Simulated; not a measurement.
# Ru (P6_3/mmc, 2 atoms in the cell): phonons up a ladder of methods, part 2 of 2

Aim: how much do the phonons of Ru (P6_3/mmc, 2 atoms in the cell) hang on the functional and the potentials, and what does each cost?

DFT PBEsol, scalar-relativistic, plane waves, PAW (the session's first sound run).

So far, highest optical mode at the zone centre (no LO-TO term) (cm⁻¹): step 4 (phonons at this level, cutoff 420 eV, level PBEsol, PAW) 271; step 6 (LDA, PAW, cell volume -1.8 %) 278; step 8 (PBE, PAW, cell volume +3.4 %) 256.

### 10. Phonons at this level, cutoff 420 eV, level PBE+D3(BJ), PAW

File input.yaml:

```yaml
crystal:
  lattice:
    - [2.6984553218, 0.0, 0.0]
    - [-1.3492276609, 2.3369308597, 0.0]
    - [0.0, 0.0, 4.2630985229]
  atoms:
    - { symbol: Ru, position: [0.3333333333, 0.6666666667, 0.25] }
    - { symbol: Ru, position: [0.6666666667, 0.3333333333, 0.75] }
kpoints:
  mp_grid: { grid: [18, 18, 12] }
hamiltonian:
  xc: pbe
  dispersion: d3bj
scf:
  occupations: { method: methfessel_paxton, width: 0.2 }
output:
  eigenvalues: true
phonons:
  method: dfpt
```

Command:

```bash
$ dft run input.yaml --threads 4 --pin off --max-ram 16384MiB --backend cpu --events-out ev --progress --plain --runs-dir out
```

Run time: 27 s. Hardware: 4 threads of Arm Neoverse V1, shared host; peak memory 1.2 GiB.

The highest optical mode at the zone centre (no LO-TO term) is 272.9 cm⁻¹, +2.2 cm⁻¹ against the base run, at a volume +0.9 % from the base. Acoustic zeros apart, the lowest mode solved is real, 205 cm⁻¹.

### 11. Relaxation at the next level, cutoff 500 eV, level r2SCAN, PAW

The meta-GGA r2SCAN uses the kinetic energy density and often gives cells nearer experiment than a GGA. The cell is relaxed at this level first, starting from the base cell; the level goes from PBEsol, PAW to r2SCAN, PAW, with a cutoff of 500 eV.

This step: DFT r2SCAN, scalar-relativistic, plane waves, PAW.

File input.yaml:

```yaml
crystal:
  lattice:
    - [2.690424026, 0.0, 0.0]
    - [-1.345212013, 2.3299755534, 0.0]
    - [0.0, 0.0, 4.2489440087]
  atoms:
    - { symbol: Ru, position: [0.3333333333, 0.6666666667, 0.25] }
    - { symbol: Ru, position: [0.6666666667, 0.3333333333, 0.75] }
kpoints:
  mp_grid: { grid: [18, 18, 12] }
hamiltonian:
  xc: r2scan
scf:
  occupations: { method: methfessel_paxton, width: 0.2 }
output:
  forces: true
  stress: true
  eigenvalues: true
relax:
  adjacent_minimum: "off"
  f_tol: 0.001
  max_steps: 60
  cell: { stress_tol: 0.01 }
```

Wall time 22 s (4 threads); peak memory 0.5 GiB; 84 s of CPU time.

The steps of the relaxation:

| step | energy less that of the first step (eV) | largest force component (eV/Å) | pressure (GPa) | volume (Å³) |
| --- | --- | --- | --- | --- |
| 1 | 0.0000 | 0.0000 | 4.45 | 26.64 |
| 2 | 0.0008 | 0.0000 | -4.37 | 27.34 |
| 3 | -0.0045 | 0.0000 | -0.11 | 26.99 |
| 4 | -0.0045 | 0.0000 | 0.00 | 26.98 |
| 5* | -0.0047 | 0.0000 | 0.01 | 26.98 |

Relaxation steps marked * repeat the geometry before them on a plane-wave basis chosen anew for their cell, so energy and pressure can jump there. Relaxation step 2 was tried and not accepted.

The run keeps the 24 symmetry operations that it works with, so distortions that break them were not tested.

| conventional cell, symmetrised | before | after | change |
| --- | --- | --- | --- |
| a (Å) | 2.690 | 2.703 | +0.5 % |
| b (Å) | 2.690 | 2.703 | +0.5 % |
| c (Å) | 4.249 | 4.263 | +0.3 % |
| volume (Å³/atom) | 13.32 | 13.49 | +1.3 % |

Final coordinates:

```
Ru
1.0
     2.70316    0.00000    0.00000
    -1.35158    2.34101    0.00000
     0.00000    0.00000    4.26314
Ru
2
Direct
  0.33333 0.66667 0.25000
  0.66667 0.33333 0.75000
```

The volume is 13.49 Å³/atom, +1.3 % against the base level.

The cell grew by 1.3 % in volume.

### 12. Phonons at this level, cutoff 500 eV, level r2SCAN, PAW

input.yaml, the sections that differ from step 11:

```yaml
crystal:
  lattice:
    - [2.7031609551, 0.0, 0.0]
    - [-1.3515804775, 2.3410060576, 0.0]
    - [0.0, 0.0, 4.2631441766]
  atoms:
    - { symbol: Ru, position: [0.3333333333, 0.6666666667, 0.25] }
    - { symbol: Ru, position: [0.6666666667, 0.3333333333, 0.75] }
output:
  eigenvalues: true
phonons:
  method: dfpt
# kpoints, hamiltonian, scf: as in step 11
# relax: removed
```

The job ended after 2.5 min (4 threads; peak memory 2.1 GiB).

Patterns of degenerate modes are one choice out of their space. Modes at Γ:

| mode | frequency (cm⁻¹) | symmetry |
| --- | --- | --- |
| 1 | 0.0 | acoustic |
| 2 | 0.0 | acoustic |
| 3 | 0.0 | acoustic |
| 4 | 204.4 | E2g |
| 5 | 204.4 | E2g |
| 6 | 264.2 | B1g |

The highest optical mode at the zone centre (no LO-TO term) is 264.2 cm⁻¹, -6.5 cm⁻¹ against the base run, at a volume +1.3 % from the base. Acoustic zeros apart, the lowest mode solved is real, 204 cm⁻¹.

### 13. Comparing the runs

Times are for 4 threads of Arm Neoverse V1, shared host. Results by setting:

| no. | level | highest optical mode at the zone centre (no LO-TO term) (cm⁻¹) | volume per atom (Å³) | lowest optical zone-centre mode (cm⁻¹) | time | memory (GiB) |
| --- | --- | --- | --- | --- | --- | --- |
| 1 | PBEsol, PAW | 270.6 | 13.32 | 207.4 | 26 s | 1.2 |
| 2 | LDA, PAW | 277.5 | 13.08 | 211.5 | 26 s | 1.2 |
| 3 | PBE, PAW | 256.2 | 13.76 | 197.6 | 27 s | 1.3 |
| 4 | PBE+D3(BJ), PAW | 272.9 | 13.44 | 204.7 | 27 s | 1.2 |
| 5 | r2SCAN, PAW | 264.2 | 13.49 | 204.4 | 2.5 min | 2.1 |

### 14. The ladder

All rungs together, with their cost.

Cost is the CPU time of the rung's last relaxation and its phonon run. Ladder, by row:

| level | volume (Å³/atom) | gap on mesh (eV) | highest optical mode at Γ (cm⁻¹) | lowest solved mode, acoustic zeros apart (cm⁻¹) | highest frequency (cm⁻¹) | zero-point energy (eV/cell) | mean ε∞ | core-minutes |
| --- | --- | --- | --- | --- | --- | --- | --- | --- |
| PBEsol, PAW | 13.32 | 0 | 270.6 | 207.4 | – | – | – | 2.1 |
| LDA, PAW | 13.08 | 0 | 277.5 | 211.5 | – | – | – | 2.2 |
| PBE, PAW | 13.76 | 0 | 256.2 | 197.6 | – | – | – | 2.5 |
| PBE+D3(BJ), PAW | 13.44 | 0 | 272.9 | 204.7 | – | – | – | 2.2 |
| r2SCAN, PAW | 13.49 | 0 | 264.2 | 204.4 | – | – | – | 11.1 |

### 15. Results

```yaml
highest_optical_mode_at_the_zone_centre_no_lo_to_term_pbesol_paw: 271 cm⁻¹
highest_optical_mode_at_the_zone_centre_no_lo_to_term_lda_paw: 278 cm⁻¹
highest_optical_mode_at_the_zone_centre_no_lo_to_term_pbe_paw: 256 cm⁻¹
highest_optical_mode_at_the_zone_centre_no_lo_to_term_pbe_d3_bj_paw: 273 cm⁻¹
highest_optical_mode_at_the_zone_centre_no_lo_to_term_r2scan_paw: 264 cm⁻¹
```

**Reading.** No cheaper rung comes within 2 % of the dearest one (r2SCAN, PAW, 264 cm⁻¹) in this frequency. Cost alone does not say which rung is right; that takes a measurement or a higher method. Across the rungs the highest optical mode at the zone centre (no LO-TO term) spans 256 cm⁻¹ (PBE, PAW) to 278 cm⁻¹ (LDA, PAW), a spread of 7.9 % of the base value, while the cell spans 13.08 (LDA, PAW) to 13.76 Å³/atom (PBE, PAW). The phonon runs cost from 98 s (PBEsol, PAW) to 9.7 min (r2SCAN, PAW) of CPU time. The lowest optical mode at Γ spans 198 cm⁻¹ (PBE, PAW) to 212 cm⁻¹ (LDA, PAW). With no gap, or one that is small against the smearing, the frequencies hang on the k mesh and the smearing, most of all near Kohn anomalies. In the phonons the program treats the change of the C6 weights of the dispersion term with coordination only in part. These are harmonic frequencies at zero temperature: anharmonic shifts, linewidths and thermal expansion are left out.

[Logs are printed without paths, hosts, clocks, repeated set-up lines and the standing remarks that a program may print on its own settings, such as how far it seeks lower states.]

[Hosts, paths, dates, database ids (printed as entryN), source tags and the programs' standing remarks are cut or masked in the printed files.]
